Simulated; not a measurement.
# SnS2 (Berndtite-2T, P-3m1): phonons and vibrational spectra, part 2 of 2

How does SnS2 (Berndtite-2T, P-3m1) vibrate, and is this structure a minimum?

DFT PBEsol, scalar-relativistic, plane waves, PAW.

So far. Step 3 (Tight relaxation): The largest force component left is 0.52 meV/Å and the pressure is 0.002 GPa, within the tolerances set. The cell now holds 23.36 Å³/atom. The relaxed cell has a = 3.651, c = 6.070 Å (conventional setting).

The database entry behind the starting cell differs from later determinations by our own check (c about 0.5 % short), so it need not match the best structure at ambient conditions.

## (4) Zone-centre response

The zone centre comes first: it holds the modes that light can see, as far as symmetry allows. No field response is asked.

input.yaml

```yaml
crystal:
  lattice:
    - [3.6509775826, 0.0, 0.0]
    - [-1.8254887913, 3.1618393352, 0.0]
    - [0.0, 0.0, 6.0699048215]
  atoms:
    - { symbol: Sn, position: [0.0, 0.0, 0.0] }
    - { symbol: S, position: [0.3333333333, 0.6666666667, 0.2428275541] }
    - { symbol: S, position: [0.6666666667, 0.3333333333, 0.7571724459] }
kpoints:
  mp_grid: { grid: [9, 9, 4] }
hamiltonian:
  xc: pbesol
scf:
  occupations: { method: fixed }
output:
  eigenvalues: true
phonons:
  method: dfpt
```

The run is started by

```console
> dft run input.yaml --threads 4 --pin off --max-ram 14336MiB --backend cpu --events-out ev --progress --plain --runs-dir out
```

Numbers of over 12 decimals in the logs are rounded to 6 here.

Log:

```text
[...]
Crystal: 3 atoms, lattice volume = 70.070 Å³
Basis set: ecut = 420 eV, 1341 PW (Γ), exchange–correlation on 50×50×90 points (8 copies of the dense FFT grid, shifted against one another)
Bands: 17, of which v1, the nominal top of the filled ones, is band 13 counted from 1 (12 counted from 0)
Symmetry: 12 space group operations
k-points: 95 of 324 (irreducible under 2 space group operations, time reversal used)
[...]
SCF iter   1: F=—  HF=-7720.840892 eV  |F-HF|=—  |Δ(HF+E_count)|=         —  Δρ=4.70e-3  dr2=2.43e-2  ethr=1.77e-3  ⟨swp⟩=5.0  Hψ=7583  notcnv=0  defer=180
[...]
SCF iter   8: F=-7720.832775 eV  HF=-7720.832775 eV  |F-HF|=4.18e-11  |Δ(HF+E_count)|=   3.43e-9  Δρ=2.54e-7  dr2=4.25e-11  ethr=1.00e-12  ⟨swp⟩=9.3  Hψ=10920  notcnv=0
SCF 1 converged in 8 iterations: F = -7720.832775 eV  dr2 = 4.25e-11
[...]
DFPT response loops at Γ: preconditioner auto → Resta (q_TF=auto, 2.313 Å⁻¹)  ε∞=6.4 (no band partly filled); β = 1.00, the filter's whole step (`scf.mixing.beta` (0.50) is not read by the response loops at its default; to damp them type it under 1.00, their step now; it binds the ground state too); Broyden in place of MSR1
SCF converged after 8 iterations
Free energy (F): -7720.832775 eV
[...]
Internal energy: -7720.832775 eV  (E = F + TS)
E sigma→0 (E₀):  -7720.832775 eV
Fermi energy:    5.919530 eV
[...]
--- Band table (eV; the first three rows and the last of 95) ---
  k-point 0: bands = [... 9 lower, 5.3947, 5.7113, 5.7113, 5.8764, 7.8807, 9.5686, 11.3486, 11.3486]
  k-point 1: bands = [... 9 lower, 5.3613, 5.3613, 5.7624, 5.7624, 8.5127, 9.5981, 11.2519, 11.2519]
  k-point 2: bands = [... 9 lower, 5.3348, 5.3348, 5.8070, 5.8070, 8.9523, 9.6205, 11.1598, 11.1598]
  k-point 94: bands = [... 9 lower, 2.7821, 3.6981, 5.1920, 5.4829, 8.7323, 11.1953, 12.1062, 12.5603]
--- Phonons (Γ-DFPT): 4 representative perturbations + reference, on 95 of 324 k-points (Σ response iterations 12) ---
  k mesh reduced under 2 symmetry operations, with k and −k counted as one. Each operation leaves every solved perturbation unchanged. A smaller set is not used because it would not reduce the number of displacements times k-points to solve
  ASR residual: 4.534e-4 → 0.000e0 eV/Å²; symmetrization residual: 9.341e-6 eV/Å²
  ASR residual per site (eV/Å²): 4.53e-4 2.04e-5 2.04e-5
  Γ frequencies (cm⁻¹): 0.00 0.00 0.00 200.07 200.07 203.87 203.87 303.88 339.23
  non-analytic LO–TO correction: not included (Born effective charges unavailable; polar crystals: no LO–TO splitting at Γ)
```

It took 11 s on 4 threads of Arm Neoverse V2, shared host; peak memory 0.65 GiB; 41 s of CPU time.

The column dr2 measures how far the density is from self-consistency, as an energy; F and HF (Harris–Foulkes) agree once it is small.

This step gave:

```
sum-rule residual before enforcement                    : 4.53e-4 eV/Å²
point group                                             : -3m
highest optical mode at the zone centre (no LO-TO term) : 339.2 cm⁻¹
lowest optical zone-centre mode                         : 200.1 cm⁻¹
```

Without the LO-TO term. Patterns of degenerate modes are one choice out of their space. Modes at Γ, with each element's share of the kinetic energy:

```tsv
mode	frequency (cm⁻¹)	symmetry	Sn %	S %
1	0.0	acoustic	65	35
2	0.0	acoustic	65	35
3	0.0	acoustic	65	35
4	200.1	Eg	0	100
5	200.1	Eg	0	100
6	203.9	Eu	35	65
7	203.9	Eu	35	65
8	303.9	A1g	0	100
9	339.2	A2u	35	65
```

Displacements in mode 5 (200.1 cm⁻¹), the largest set to 1:
```
Sn1  0.00  0.00  0.00
S2   0.14 -1.00  0.00
S3  -0.14  1.00  0.00
```

Displacements in mode 9 (339.2 cm⁻¹), the largest set to 1:
```
Sn1  0.00  0.00  0.54
S2   0.00  0.00 -1.00
S3   0.00  0.00 -1.00
```

Before it was imposed, the acoustic sum rule was missed by 4.5e-4 eV/Å². Small misses are needed for a sound result but don't prove that mesh and cutoff are converged. The lowest optical mode is real, 200 cm⁻¹.

## (5) The dispersion

The mesh has a single point along some directions, so zone-edge points there are not solved. Linear response on a 3×3×1 q mesh gives force constants as far as a supercell of that size would.

Changes to input.yaml since step 4:

```diff
@@ -19 +19,9 @@
   method: dfpt
+  qmesh: [3, 3, 1]
+  temperatures: { t_max: 1000, t_step: 50 }
+  qpath:
+    path:
+      - [[0.0, 0.0, 0.0], [0.5, 0.0, 0.0], [0.33333333, 0.33333333, 0.0], [0.0, 0.0, 0.0], [0.0, 0.0, 0.5], [0.5, 0.0, 0.5], [0.33333333, 0.33333333, 0.5], [0.0, 0.0, 0.5]]
+      - [[0.5, 0.0, 0.5], [0.5, 0.0, 0.0]]
+      - [[0.33333333, 0.33333333, 0.5], [0.33333333, 0.33333333, 0.0]]
+    npoints: 10
```

Log:

```text
[...]
Crystal: 3 atoms, lattice volume = 70.070 Å³
Basis set: ecut = 420 eV, 1341 PW (Γ), exchange–correlation on 50×50×90 points (8 copies of the dense FFT grid, shifted against one another)
Bands: 17, of which v1, the nominal top of the filled ones, is band 13 counted from 1 (12 counted from 0)
Symmetry: 12 space group operations
k-points: 43 of 324
[...]
SCF iter   1: F=—  HF=-7720.840925 eV  |F-HF|=—  |Δ(HF+E_count)|=         —  Δρ=4.70e-3  dr2=2.43e-2  ethr=1.77e-3  ⟨swp⟩=5.0  Hψ=3433  notcnv=0  defer=80
[...]
SCF iter   9: F=-7720.832775 eV  HF=-7720.832775 eV  |F-HF|=9.09e-13  |Δ(HF+E_count)|=  6.00e-11  Δρ=4.34e-8  dr2=1.74e-12  ethr=1.00e-12  ⟨swp⟩=8.0  Hψ=4413  notcnv=0
SCF 1 converged in 9 iterations: F = -7720.832775 eV  dr2 = 1.74e-12
[...]
NSCF: frozen V_eff on 43 k-points
[...]
DFPT response loops at q = (0, 0, 0) (fractional): preconditioner auto → Resta (q_TF=auto, 2.313 Å⁻¹)  ε∞=6.4 (no band partly filled); β = 1.00, the filter's whole step (`scf.mixing.beta` (0.50) is not read by the response loops at its default; to damp them type it under 1.00, their step now; it binds the ground state too); Broyden in place of MSR1
[...]
SCF converged after 9 iterations
Free energy (F): -7720.832775 eV
[...]
Internal energy: -7720.832775 eV  (E = F + TS)
E sigma→0 (E₀):  -7720.832775 eV
Fermi energy:    5.919530 eV
[...]
--- Band table (eV; the first three rows and the last of 43) ---
  k-point 0: bands = [... 9 lower, 5.3947, 5.7113, 5.7113, 5.8764, 7.8807, 9.5686, 11.3486, 11.3486]
  k-point 1: bands = [... 9 lower, 5.3613, 5.3613, 5.7624, 5.7624, 8.5127, 9.5981, 11.2519, 11.2519]
  k-point 2: bands = [... 9 lower, 5.3348, 5.3348, 5.8070, 5.8070, 8.9523, 9.6205, 11.1598, 11.1598]
  k-point 42: bands = [... 9 lower, 2.0097, 2.4851, 5.5840, 5.5840, 8.9339, 11.3291, 11.3291, 13.0729]
--- Phonons (Γ-DFPT): 4 representative perturbations + reference (Σ response iterations 12) ---
  ASR residual: 4.730e-5 → 0.000e0 eV/Å²; symmetrization residual: 8.056e-6 eV/Å²
  ASR residual per site (eV/Å²): 1.10e-5 4.73e-5 4.73e-5
  Γ frequencies (cm⁻¹): 0.00 0.00 0.00 200.07 200.07 203.87 203.87 303.88 339.23
--- Phonons (arbitrary-q DFPT): 3 irreducible q on the 3×3×1 mesh ---
  q = [0.0000, 0.0000, 0.0000] (star 1, of the zone-centre solve; hermiticity 9.14e-7, symmetrization 5.20e-13): -0.00 -0.00 0.00 200.07 200.07 203.87 203.87 303.88 339.23
  q = [0.0000, 0.3333, 0.0000] (star 6, 6 solved perturbations on 180 of 324 k-point pairs; hermiticity 9.71e-7, symmetrization 1.89e-12): 56.69 83.41 147.41 182.76 234.09 257.67 271.26 292.69 309.11
  q = [0.3333, 0.3333, 0.0000] (star 2, 4 solved perturbations in 476 linear systems a pass and spin channel, the states on 171 of 324 k-point pairs; hermiticity 1.12e-6, symmetrization 1.10e-7): 68.43 140.79 140.79 233.31 244.11 244.11 271.19 294.38 294.38
  sum rule: each row above includes the acoustic sum rule's correction from the zone centre's row sums; it moved no ω² by more than (0.63 cm⁻¹)²
  mesh force constants: q→R imaginary residual 0.00e0; ASR residual 4.730e-5 → 0.000e0 eV/Å²; symmetrization residual 8.882e-15 eV/Å²
  interpolated dispersion: 93 rows × 9 modes
  density of states and harmonic sums: on the 21×21×10 q-mesh, interpolated from the force constants of a 3×3×1 supercell (no non-analytic term)
  largest difference from the sums on the solved wave vectors: F 4.74e-2 eV, S 6.15e-5 and C_V 1.42e-5 eV/K
  zero-point energy: 0.112673 eV/cell   skipped modes (ω ≤ 0): 100, of them read as no rigid motion or as one in doubt: 97 (1.694e-1 modes/cell left out, lowest -22.08 cm⁻¹)   left out of the sums: 1.89e-2 of the cell's modes: C_V's classical limit lies that fraction below 3 k_B per atom; for a crystal, a wire or a layer, F and S can be off by more, and a phonons.interpolated_qmesh denser along its periods is the remedy for the sampling
```

It took 45 s on 4 threads; peak memory 0.81 GiB.

This step gave:

```
sum-rule residual before enforcement                          : 4.73e-5 eV/Å²
lowest mode on the q mesh (acoustic modes at Γ apart)         : 56.69 cm⁻¹
highest frequency at a solved wavevector (no LO-TO term at Γ) : 339.2 cm⁻¹
```

Frequencies (cm⁻¹) solved at each irreducible wavevector; negative means imaginary. Frequencies by wavevector, by row:

```tsv
q in reciprocal lattice units	star	mode 1	mode 2	mode 3	mode 4	mode 5	mode 6	mode 7	mode 8	mode 9
0 0 0	1	0	0	0	200.1	200.1	203.9	203.9	303.9	339.2
0 0.3333 0	6	56.7	83.4	147.4	182.8	234.1	257.7	271.3	292.7	309.1
0.3333 0.3333 0	2	68.4	140.8	140.8	233.3	244.1	244.1	271.2	294.4	294.4
```

Symmetry leaves 3 wavevectors to solve. The lowest mode among them, the acoustic zeros apart, lies at q = (0, 0.333, 0) and is real, 56.7 cm⁻¹.

## (6) What came out

| Item | Value |
| --- | --- |
| space group after relaxation (within 0.01 Å) | P-3m1 |
| volume per atom | 23.4 Å³ |
| gap on the k-mesh | 1.47 eV |
| highest optical mode at the zone centre (no LO-TO term) | 339 cm⁻¹ |
| lowest optical zone-centre mode | 200 cm⁻¹ |
| lowest mode on the q mesh (acoustic modes at Γ apart) | 56.7 cm⁻¹ |
| imaginary modes on the 3×3×1 q mesh | none |

The structure is a minimum as far as tested: no mode is imaginary at the 3 irreducible wavevectors of the 3×3×1 mesh, and the softest away from the acoustic zeros lies at 57 cm⁻¹. Without the field, the optical modes at Γ span 200 to 339 cm⁻¹. The highest mode in this list at Γ, 339.2 cm⁻¹, has its largest share on S (65 % of the kinetic energy). The q mesh is too sparse to interpolate, so only the solved wavevectors are given. Where the field response was not run the interpolation lacks the dipole term, so the LO-TO splitting is missing from branches, density of states and sums. Spin-orbit coupling is left out, which can matter for the heavy elements here. These are harmonic frequencies at zero temperature: anharmonic shifts, linewidths and thermal expansion are left out.

Calculation against experiment:

| quantity | measured | PBEsol, PAW |
| --- | --- | --- |
| lattice constant a (Å) | 3.6456 | 3.651 (+0.1 %) |
| lattice constant c (Å) | 5.8934 | 6.070 (+3.0 %) |
| Raman mode, Eg, bulk (cm⁻¹) | 205.5 | 200 (-2.6 %) |
| Raman mode, A1g, bulk (cm⁻¹) | 315 | 304 (-3.5 %) |

Measured values from pmc:6226478 (2018) and arxiv:1807.02214 (2018).

Verdict: The lattice constant a is off by +0.1 %: good agreement. The lattice constant c is off by +3.0 %: a clear miss. The Raman mode is off by -2.6 %: good agreement. The Raman mode is off by -3.5 %: fair agreement. The grades are ours: good and fair within 0.7 and 1.5 % for the lattice constant a, 0.8 and 2 % for the lattice constant c and 3 and 7 % for the Raman mode. Zero-point motion and thermal expansion (measured at up to 300 K) are not in the computed lattice constants and Raman mode.

[Logs are printed without paths, hosts, clocks, repeated set-up lines and the standing remarks that a program may print on its own settings, such as how far it seeks lower states.]

[Hosts, paths, dates, database ids (printed as entryN), source tags and the programs' standing remarks are cut or masked in the printed files.]
